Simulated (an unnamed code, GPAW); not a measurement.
# Optical response of a layer of Te2Pd (model structure), part 2 of 2

Aim: how much light one layer of Te2Pd (model structure) absorbs, and at which energies. The cell was made here by substitution or stacking, whether or not such a phase is known. The cell is first relaxed with the unnamed code.

GPAW 26.7.0; DFT, LDA, plane-wave PAW (GPAW data sets), scalar-relativistic, RPA, optical limit.

So far: Set-up; Relaxation.

## (3) Ground state

The self-consistent density comes first; it also tells whether there is a gap, which decides the occupations and the need for a Drude term.

This step: DFT, LDA, plane-wave PAW (GPAW data sets), scalar-relativistic, ground state (GPAW 26.7.0).

The cell differs from the one that the last finished run ended in (c 29.276 → 18.648 Å).

Input file gs.py:

```python
from ase import Atoms
from ase.dft.bandgap import bandgap
from gpaw import GPAW, PW, FermiDirac

atoms = Atoms(['Te', 'Te', 'Pd'],
              cell=[[3.926883582501, 0.000000002864, 0.000000000000],
                    [-1.963441793731, 3.400780938717, 0.000000000000],
                    [0.000000000000, 0.000000000000, 18.648500000000]],
              scaled_positions=[[1.000000000000, 1.000000000000, 0.573019159500],
                                [0.666666666667, 0.333333333333, 0.426980840500],
                                [0.333333333333, 0.666666666667, 0.500000000000]],
              pbc=[True, True, False])
atoms.calc = GPAW(mode=PW(500), xc='LDA', kpts={'size': (7, 7, 1), 'gamma': True},
                  occupations=FermiDirac(0.05), maxiter=150, txt='gs.txt')
print('energy (eV)', atoms.get_potential_energy())
print('Fermi level (eV)', atoms.calc.get_fermi_level())
print('valence electrons', atoms.calc.get_number_of_electrons())
print('gap (eV)', bandgap(atoms.calc, output=None)[0])
print('direct gap (eV)', bandgap(atoms.calc, direct=True, output=None)[0])
atoms.calc.write('gs.gpw')
```

Started as:

```sh
$ OMP_NUM_THREADS=1 python gs.py
```

Numbers of over 12 decimals in the logs are rounded to 6 here.

Log:

```text
__  _  _
 | _ |_)|_||  |
 |__||  | ||/\| - 26.7.0

Versions:
  Python: 3.12.14
  ASE:    3.29.0
  Numpy:  2.5.5
  Scipy:  1.18.1
  Libxc:  7.0.0

Input parameters:
  mode=PW(ecut=500.0),
  kpts=MonkhorstPack(size=(7, 7, 1), gamma=True),
  maxiter=150,
  occupations=Occupations(name='fermi-dirac', width=0.05, fixmagmom=False),
  xc=XC(name='LDA')

Diagonalizing LCAO Hamiltonian
Converting LCAO to pw mode

              Te

        Pd

            Te

Atoms  # Å, Bohr magnetons
|   | symbol |         x |        y |         z |    initial magnetic moments |
| 0 |     Te |  1.963442 | 3.400781 | 10.685948 | ( 0.0000,  0.0000,  0.0000) |
| 1 |     Te |  1.963442 | 1.133594 |  7.962552 | ( 0.0000,  0.0000,  0.0000) |
| 2 |     Pd | -0.000000 | 2.267187 |  9.324250 | ( 0.0000,  0.0000,  0.0000) |

Unit cell  # Å
| periodic |         x |        y |         z |   lengths |     angles |
|      yes |  3.926884 | 0.000000 |  0.000000 |  3.926884 |  90.000000 |
|      yes | -1.963442 | 3.400781 |  0.000000 |  3.926884 |  90.000000 |
|       no |  0.000000 | 0.000000 | 18.648500 | 18.648500 | 120.000000 |

Number of symmetries: 6
Symmetry operations  # r_c * U_cc + t_c -> r_c
|   | kind |            matrix            |
| 0 |  σ   |  1, 1, 0,  0,-1, 0,  0, 0, 1 |
| 1 |  E   |  1, 0, 0,  0, 1, 0,  0, 0, 1 |
| 2 |  C3  |  0, 1, 0, -1,-1, 0,  0, 0, 1 |
| 3 |  σ   |  0,-1, 0, -1, 0, 0,  0, 0, 1 |
| 4 |  σ   | -1, 0, 0,  1, 1, 0,  0, 0, 1 |
| 5 |  C3  | -1,-1, 0,  1, 0, 0,  0, 0, 1 |

BZ-sampling:
  Number of BZ points: 49
  Number of IBZ points: 8

  Monkhorst-Pack size: [7, 7, 1]
  Monkhorst-Pack shift: [0, 0, 0]

K-points  # in reciprocal-cell coordinates
|   |                                coordinates |     weight |
| 0 | (  0.00000000,   0.00000000,   0.00000000) | 0.02040816 |
| 1 | (  0.14285714,   0.00000000,   0.00000000) | 0.12244898 |
| 2 | (  0.28571429,  -0.14285714,   0.00000000) | 0.12244898 |
| 3 | (  0.28571429,   0.00000000,   0.00000000) | 0.12244898 |
| 4 | (  0.42857143,  -0.14285714,   0.00000000) | 0.24489796 |
| 5 | (  0.42857143,   0.00000000,   0.00000000) | 0.12244898 |
| 6 | (  0.42857143,   0.28571429,   0.00000000) | 0.12244898 |
| 7 | (  0.42857143,   0.42857143,   0.00000000) | 0.12244898 |

Plane wave coefficients: 6351
Cutoff: 500.0 eV

Spin-components: 1 (collinear spins)
Bands:           20
Projectors:      16
Spin-degeneracy: 2
Datatype:        complex128

Parallelization:
  kpt:    1
  domain: 1
  band:   1

Density:
  Valence electrons: 28.0
  Components: 1
  Grid points: [21 21 98]
  Charge: 0.0  # |e|

Potential:
  Grid points: [21 21 98]

species:
  Te:
    name:    Tellurium
    id:
    Z:       52.0
    valence: 6
    core:    46
    charge:  0.0  # [|e|]
    compensation charges:
      type: gauss
      rc: 0.36  # [Å]
      lmax: 2
    cutoffs:
      filter: 2.09  # [Å]
      core: 3.17  # [Å]
    projectors
    | kind |    occ | energy [eV] | rcut [Å] |
    |   5s |  2.000 |     -15.337 |    1.180 |
    |   5p |  4.000 |      -6.113 |    1.196 |
    |    s |        |      11.875 |    1.180 |
    |    p |        |      21.098 |    1.196 |
    |    d |        |       0.000 |    1.238 |

    Using partial waves for Te as LCAO basis

  Pd:
    name:    Palladium
    id:
    Z:       46.0
    valence: 16
    core:    30
    charge:  0.0  # [|e|]
    compensation charges:
      type: gauss
      rc: 0.38  # [Å]
      lmax: 2
    cutoffs:
      filter: 2.38  # [Å]
      core: 2.28  # [Å]
    projectors
    | kind |    occ | energy [eV] | rcut [Å] |
    |   5s |  0.000 |      -3.604 |    1.228 |
    |   4p |  6.000 |     -51.371 |    1.360 |
    |   5p |  0.000 |      -0.356 |    1.360 |
    |   4d | 10.000 |      -4.308 |    1.228 |
    |    s |        |      23.607 |    1.228 |
    |    d |        |      22.904 |    1.228 |

    Using partial waves for Pd as LCAO basis

Reference energy: -506373.070384  # eV

eigensolver:
  PPCG
  Converge bands: occupied
  niter=2

density mixing:
  MSR1-Mixer
  Pratt-step length: 0.05
  Maximum mixing coefficient: 0.75
  Old densities: 10
  SVD Regularization: 0.005
  Good broyden scale: 1.0
  Trust region scale: 1.0
  Backstep threshold: 4.0
  History deletion threshold: 6.0
  Fourier metric: weight=20.0, sigma=0.015

occupation numbers:
  Fermi-Dirac:
    width: 0.0500  # eV

poisson solver:
  ecut: 4000.0  # eV

xc functional:
  name: None

convergence criteria:
- Maximum [total energy] change in last 3 cyles: 0.0005 eV / valence electron
- Maximum integral of absolute [dens]ity change: 0.0001 electrons / valence electron
- Maximum integral of absolute [eigenst]ate change: 4e-08 eV^2 / valence electron
maximum number of iterations: 150

SCF iterations
|iter     |      energy | eigst |  dens |
|iter:   1||  -17.139745 | +0.57 |       |
|iter:   2||  -15.368975 | -0.78 | -0.85 |
|iter:   3||  -13.683029 | -0.40 | -0.98 |
|iter:   4||  -13.618154 | -1.89 | -1.45 |
|iter:   5||  -13.569109 | -2.24 | -1.62 |
|iter:   6||  -13.564533 | -2.80 | -2.20 |
|iter:   7||  -13.564362c| -3.26 | -2.95 |
|iter:   8||  -13.564390c| -3.73 | -3.65 |
|iter:   9||  -13.564402c| -4.10 | -4.26c|
|iter:  10||  -13.564407c| -4.55 | -4.58c|
|iter:  11||  -13.564409c| -4.90 | -5.04c|
|iter:  12||  -13.564410c| -5.33 | -5.29c|
|iter:  13||  -13.564410c| -5.73 | -5.73c|
|iter:  14||  -13.564411c| -6.19 | -5.97c|
|iter:  15||  -13.564411c| -6.58 | -6.09c|
|iter:  16||  -13.564411c| -7.06 | -6.00c|
|iter:  17||  -13.564411c| -7.35 | -6.59c|
|iter:  18||  -13.564411c| -7.59c| -7.05c|

Converged in 18 steps
Energy contributions relative to reference atoms: (reference = -506373.070384)

Energy contributions:
  Kinetic:           9.529304
  Coulomb:         -13.761526
  Zero:              0.008003
  External:          0.000000
  Xc:               -9.338519
  Entropy:          -0.003347
  Spinorbit:         0.000000
  ----------------------------
  Free energy:     -13.566084
  Extrapolated:    -13.564411

dipole moment: (-7.212470, -15.284970, -0.000539)  # |e|*Ang

Fermi level: -0.993
Eigenvalues  # (at kpt = [0.000, 0.000, 0.000])
| band index |      eig [eV] | occ [0-2] |
|          0 |       -52.348 |     2.000 |
|        ... |               |           |
|          6 |        -6.439 |     2.000 |
|          7 |        -6.421 |     2.000 |
|          8 |        -4.892 |     2.000 |
|          9 |        -4.891 |     2.000 |
|         10 |        -3.247 |     2.000 |
|         11 |        -1.980 |     2.000 |
|         12 |        -1.101 |     1.793 |
|         13 |        -1.101 |     1.793 |
|         14 |         0.720 |     0.000 |
|         15 |         0.720 |     0.000 |
|         16 |         2.797 |     0.000 |
|         17 |         2.884 |     0.000 |
|         18 |         3.612 |     0.000 |
|         19 |         3.926 |     0.000 |

Gap: 0.277 eV
Transition (v -> c):
  (s=0, k=0, n=13, [0.00, 0.00, 0.00]) -> (s=0, k=6, n=14, [0.43, 0.29, 0.00])
Direct/indirect transitions are different
Direct gap: 1.026 eV
Transition at: (s=0, k=1, n=13, [0.14, 0.00, 0.00])
vacuum-level: 3.662  # V

--- standard output ---
energy (eV) -13.564411
Fermi level (eV) -0.993024
valence electrons 28.0
gap (eV) 0.277370
direct gap (eV) 1.025780
```

Numbers from this step:

- energy: -13.56 eV
- Fermi energy: -0.9930 eV
- gap on the k-mesh: 0.2774 eV
- direct gap on the mesh: 1.026 eV
- electrons: 28

There is a gap, 0.28 eV on this mesh (points off the mesh can give less), so no carriers' term is needed.

## (4) Bands for the response

The response needs many more empty bands than the density does.

This step: DFT, LDA, plane-wave PAW (GPAW data sets), scalar-relativistic, bands at fixed density (GPAW 26.7.0).

Input file nscf.py:

```python
from ase.dft.bandgap import bandgap
from gpaw import GPAW, FermiDirac

calc = GPAW('gs.gpw').fixed_density(kpts={'size': (24, 24, 1), 'gamma': True}, nbands=60, convergence={'bands': 54},
                                    occupations=FermiDirac(0.001), txt='nscf.txt')
print('gap (eV)', bandgap(calc, output=None)[0])
print('direct gap (eV)', bandgap(calc, direct=True, output=None)[0])
print('top band over the Fermi level (eV)', min(calc.get_eigenvalues(kpt=k)[53] for k in range(len(calc.get_ibz_k_points()))) - calc.get_fermi_level())
calc.write('full.gpw', mode='all')
```

Started as:

```sh
$ OMP_NUM_THREADS=1 python nscf.py
```

Log:

```text
Diagonalizing LCAO Hamiltonian
Converting LCAO to pw mode
convergence criteria:
- Maximum integral of absolute [eigenst]ate change: 4e-08 eV^2 / valence electron
maximum number of iterations: 150

SCF iterations
|iter     |      energy | eigst |  dens |
|iter:   1||             | +3.56 |       |
|iter:   2||             | +2.18 |       |
|iter:   3||             | +1.29 |       |
|iter:   4||             | +0.21 |       |
|iter:   5||             | -0.59 |       |
|iter:   6||             | -1.45 |       |
|iter:   7||             | -2.06 |       |
|iter:   8||             | -2.70 |       |
|iter:   9||             | -3.16 |       |
|iter:  10||             | -3.62 |       |
|iter:  11||             | -4.00 |       |
|iter:  12||             | -4.38 |       |
|iter:  13||             | -4.73 |       |
|iter:  14||             | -5.07 |       |
|iter:  15||             | -5.39 |       |
|iter:  16||             | -5.71 |       |
|iter:  17||             | -5.94 |       |
|iter:  18||             | -6.17 |       |
|iter:  19||             | -6.40 |       |
|iter:  20||             | -6.59 |       |
|iter:  21||             | -6.78 |       |
|iter:  22||             | -6.92 |       |
|iter:  23||             | -7.04 |       |
|iter:  24||             | -7.15 |       |
|iter:  25||             | -7.26 |       |
|iter:  26||             | -7.35 |       |
|iter:  27||             | -7.47c|       |
SCF steps: 27
  __  _  _
 | _ |_)|_||  |
 |__||  | ||/\| - 26.7.0

Versions:
  Python: 3.12.14
  ASE:    3.29.0
  Numpy:  2.5.5
  Scipy:  1.18.1
  Libxc:  7.0.0

Input parameters:
  mode=PW(ecut=500.0),
  convergence={'bands': 54},
  gpts=array([21, 21, 98]),
  kpts=MonkhorstPack(size=(24, 24, 1), gamma=True),
  maxiter=150,
  nbands=60,
  occupations=Occupations(name='fermi-dirac', width=0.001, fixmagmom=False),
  parallel={},
  xc=XC(name='LDA')

--- standard output ---
gap (eV) 0.189893
direct gap (eV) 0.608019
top band over the Fermi level (eV) 17.010557
```

Numbers from this step:

```
gap on the k-mesh      : 0.1899 eV
direct gap on the mesh : 0.6080 eV
```

## (5) Dielectric function, RPA

Transitions between filled and empty bands, summed over the zone, give the optical response, so mesh, band count and broadening shape it.

The induced potential is part of this response.

This step: DFT, LDA, plane-wave PAW (GPAW data sets), scalar-relativistic, RPA, optical limit (GPAW 26.7.0).

Input file df.py:

```python
from gpaw.response.df import DielectricFunction

df = DielectricFunction('full.gpw', frequencies={'type': 'nonlinear', 'domega0': 0.03, 'omega2': 8},
                        ecut=30,
                        eta=0.15,
                        nbands=54,
                        truncation='2D',
                        txt='df.txt')
for direction in ['x', 'z']:
    df.get_polarizability(xc='RPA', direction=direction, filename=f'df_{direction}.csv')
```

Started as:

```sh
$ OMP_NUM_THREADS=1 python df.py
```

Log:

```text
Using integrator: PointIntegrator
NonLinearFrequencyDescriptor(from 0.000 to 70.925 eV, 507 points)
Nonperiodic BCs:  [False False  True]
Using integrator: PointIntegrator
NonLinearFrequencyDescriptor(from 0.000 to 70.925 eV, 507 points)
Nonperiodic BCs:  [False False  True]

Calculating chi0 body with:
    Ground state adapter containing:
    Number of spins: 1
    Number of kpoints: 576
    Number of irreducible kpoints: 61
    Number of completely occupied states: 14
    Number of partially occupied states: 14

    Linear response parametrization:
    q_c: [0.0, 0.0, 0.0]
    Number of frequency points: 507
    Planewave cutoff: 30.0
    Number of bands: 54
    Number of planewaves: 95
    Broadening (eta): 0.15

Integrating chi0 body.

Symmetries of q_c:
    Direct symmetries (Uq -> q): 6
    Indirect symmetries (TUq -> q): 6
In total 12 allowed symmetries.

61 groups of equivalent kpoints. 89.409722% reduction.

Integral kind: spectral function

Calculating chi0 optical extensions with:
    Ground state adapter containing:
    Number of spins: 1
    Number of kpoints: 576
    Number of irreducible kpoints: 61
    Number of completely occupied states: 14
    Number of partially occupied states: 14

    Linear response parametrization:
    Number of frequency points: 507
    Planewave cutoff: 30.0
    Number of bands: 54
    Number of planewaves: 95
    Broadening (eta): 0.15
Integrating chi0 head and wings.

Symmetries of q_c:
    Direct symmetries (Uq -> q): 6
    Indirect symmetries (TUq -> q): 6
In total 12 allowed symmetries.

61 groups of equivalent kpoints. 89.409722% reduction.

Integral kind: spectral function wings
```

Numbers from this step:

```
static polarisability along x : 18.83 Å
strongest absorbance peak     : 1.108 eV
peak absorbance               : 13.30 %
```

Some rows of df_x.csv (energy; Re and Im without local fields; Re and Im with them):

```text
0.000000, 20.456466, -0.000000, 18.826262, -0.000000
0.460735, 24.473110, 5.401581, 22.499107, 4.956004
0.943989, 14.362462, 23.066581, 13.171263, 20.929878
1.451455, -1.685729, 13.420925, -1.519741, 12.323038
1.984998, -1.445627, 8.544493, -1.121349, 7.816660
2.546682, -2.112381, 6.795187, -1.468394, 6.301347
3.138794, -1.635066, 4.915117, -1.000043, 4.714433
3.763875, -1.358803, 1.845238, -1.346796, 1.969509
4.424758, 0.019922, 2.106304, -0.007158, 2.182320
5.124608, 1.589913, 2.497159, 1.354098, 2.312711
5.866977, -0.444728, 3.739993, -0.509774, 3.571359
6.655862, -1.086970, 2.622884, -1.125600, 2.447694
7.495775, -1.251583, 1.820280, -1.302483, 1.676496
8.391833, -0.758299, 1.430891, -0.781001, 1.180681
9.349861, -0.723986, 1.493647, -0.620338, 1.243751
10.376517, -1.107352, 1.350401, -0.926180, 1.246377
11.479449, -0.987773, 1.092863, -0.811782, 0.906532
12.667487, -0.991474, 0.781056, -0.693707, 0.632755
13.950874, -0.899996, 0.512201, -0.680742, 0.672840
15.341572, -0.729426, 0.323652, -0.662278, 0.429681
16.853625, -0.610344, 0.233526, -0.582585, 0.299284
```

Values under the direct gap are tails of Lorentzian lines. Table of absorbance of the free sheet, E ∥ x by photon energy; read off at these points:

| photon energy (eV) | absorbance of the free sheet, E ∥ x (%) |
| --- | --- |
| 0.00 | 0 |
| 0.50 | 1.93 |
| 1.00 | 12.1 |
| 1.11 | 13.3 |
| 1.50 | 9.72 |
| 2.00 | 8.96 |
| 2.50 | 9.34 |
| 3.00 | 7.86 |
| 3.26 | 9.24 |
| 3.50 | 6.46 |
| 4.00 | 4.40 |
| 4.50 | 5.76 |
| 5.00 | 5.53 |
| 5.50 | 11.1 |
| 5.71 | 12.3 |
| 6.00 | 11.1 |
| 6.50 | 9.99 |
| 7.00 | 9.28 |
| 7.50 | 7.37 |
| 8.00 | 6.25 |
| 8.50 | 5.82 |
| 9.00 | 7.20 |
| 9.50 | 7.01 |
| 10.00 | 8.36 |
| 10.50 | 7.20 |
| 11.00 | 6.16 |
| 11.50 | 6.18 |
| 12.00 | 5.58 |
| 12.50 | 5.03 |
| 13.00 | 5.09 |
| 13.50 | 5.56 |
| 14.00 | 5.58 |
| 14.50 | 5.03 |
| 15.00 | 4.32 |
| 15.50 | 3.99 |
| 16.00 | 3.75 |
| 16.50 | 3.32 |

Values under the direct gap are tails of Lorentzian lines. The Im polarisability per area by photon energy; read off at these points:

| photon energy (eV) | E ∥ x (Å) | E ∥ z (Å) |
| --- | --- | --- |
| 0.00 | 0 | 0 |
| 0.50 | 6.19 | 0.00135 |
| 1.00 | 21.7 | 0.00375 |
| 1.08 | 22.2 | 0.00452 |
| 1.50 | 11.3 | 0.0115 |
| 2.00 | 7.75 | 0.0225 |
| 2.50 | 6.49 | 0.0222 |
| 3.00 | 4.48 | 0.0317 |
| 3.50 | 3.11 | 0.0446 |
| 4.00 | 1.81 | 0.0683 |
| 4.50 | 2.13 | 0.0425 |
| 5.00 | 1.84 | 0.150 |
| 5.50 | 3.56 | 0.0910 |
| 5.71 | 3.87 | 0.0894 |
| 6.00 | 3.27 | 0.0940 |
| 6.50 | 2.69 | 0.106 |
| 7.00 | 2.30 | 0.145 |
| 7.50 | 1.67 | 0.149 |
| 8.00 | 1.31 | 0.105 |
| 8.50 | 1.14 | 0.143 |
| 9.00 | 1.36 | 0.155 |
| 9.50 | 1.25 | 0.174 |
| 10.00 | 1.44 | 0.208 |
| 10.50 | 1.16 | 0.233 |
| 11.00 | 0.938 | 0.266 |
| 11.50 | 0.901 | 0.270 |
| 12.00 | 0.774 | 0.317 |
| 12.50 | 0.667 | 0.289 |
| 13.00 | 0.649 | 0.295 |
| 13.50 | 0.686 | 0.240 |
| 14.00 | 0.665 | 0.264 |
| 14.50 | 0.574 | 0.304 |
| 15.00 | 0.473 | 0.370 |
| 15.50 | 0.422 | 0.485 |
| 16.00 | 0.383 | 0.530 |
| 16.50 | 0.327 | 0.588 |

Re polarisability per area against photon energy:

```
photon energy (eV)  E ∥ x (Å)  E ∥ z (Å)
                 0       18.8      0.425
                 1       10.9      0.431
                 2      -1.11      0.432
                 3      -1.05      0.449
                 4     -0.630      0.455
                 5       1.13      0.450
                 6     -0.693      0.455
                 7      -1.19      0.477
                 8      -1.02      0.464
                 9     -0.633      0.483
                10     -0.725      0.490
                11     -0.810      0.491
                12     -0.823      0.437
                13     -0.610      0.405
                14     -0.689      0.489
                15     -0.699      0.553
                16     -0.639      0.474
```

The most distinct maxima of the absorbance of the free sheet, E ∥ x lie at 1.11, 5.71 and 10.03 eV, the highest at 1.11 eV. 

## (6) Results

| Property | Result |
| --- | --- |
| static polarisability along x | 18.8 Å |
| strongest absorbance peak | 1.11 eV |
| peak absorbance | 13.3 % |

At this level (LDA, RPA) the Te2Pd sheet has a static in-plane polarisability of 18.83 Å and absorbs 8.8 % of green light at normal incidence. In the base run the highest peak of the absorbance is 13.3 % of normally incident light, at 1.11 eV (E ∥ x, up to 17 eV). On the mesh the gap is 0.19 eV and the least direct gap 0.61 eV, so on this mesh the band edges lie at different points. Excitons and phonon-assisted transitions are missing; LDA gaps are as a rule too small, which pulls the onset down and the polarisability up. Spin-orbit coupling is left out although heavy atoms are present. The sum runs over mesh points, so small or evenly spaced maxima can still be ripples of the mesh. The curves end at 17 eV, about where the summed bands run out. GPAW gives the polarisability directly, with the Coulomb interaction cut off across the sheet. The gap is small and seen on the mesh alone; bands may touch between the points, and no carriers' term was added. In this version of GPAW the matrix elements of the optical limit are incomplete, which can lower ε − 1 by up to a tenth where first-row anions or d states rule, and shift it by more in d metals.

[Machine, clock and banner lines and Python warnings are left out of the logs.]

[Logs are printed without paths, hosts, clocks, repeated set-up lines and the standing remarks that a program may print on its own settings, such as how far it seeks lower states.]

[Hosts, paths, dates, database ids (printed as entryN), source tags and the programs' standing remarks are cut or masked in the printed files.]
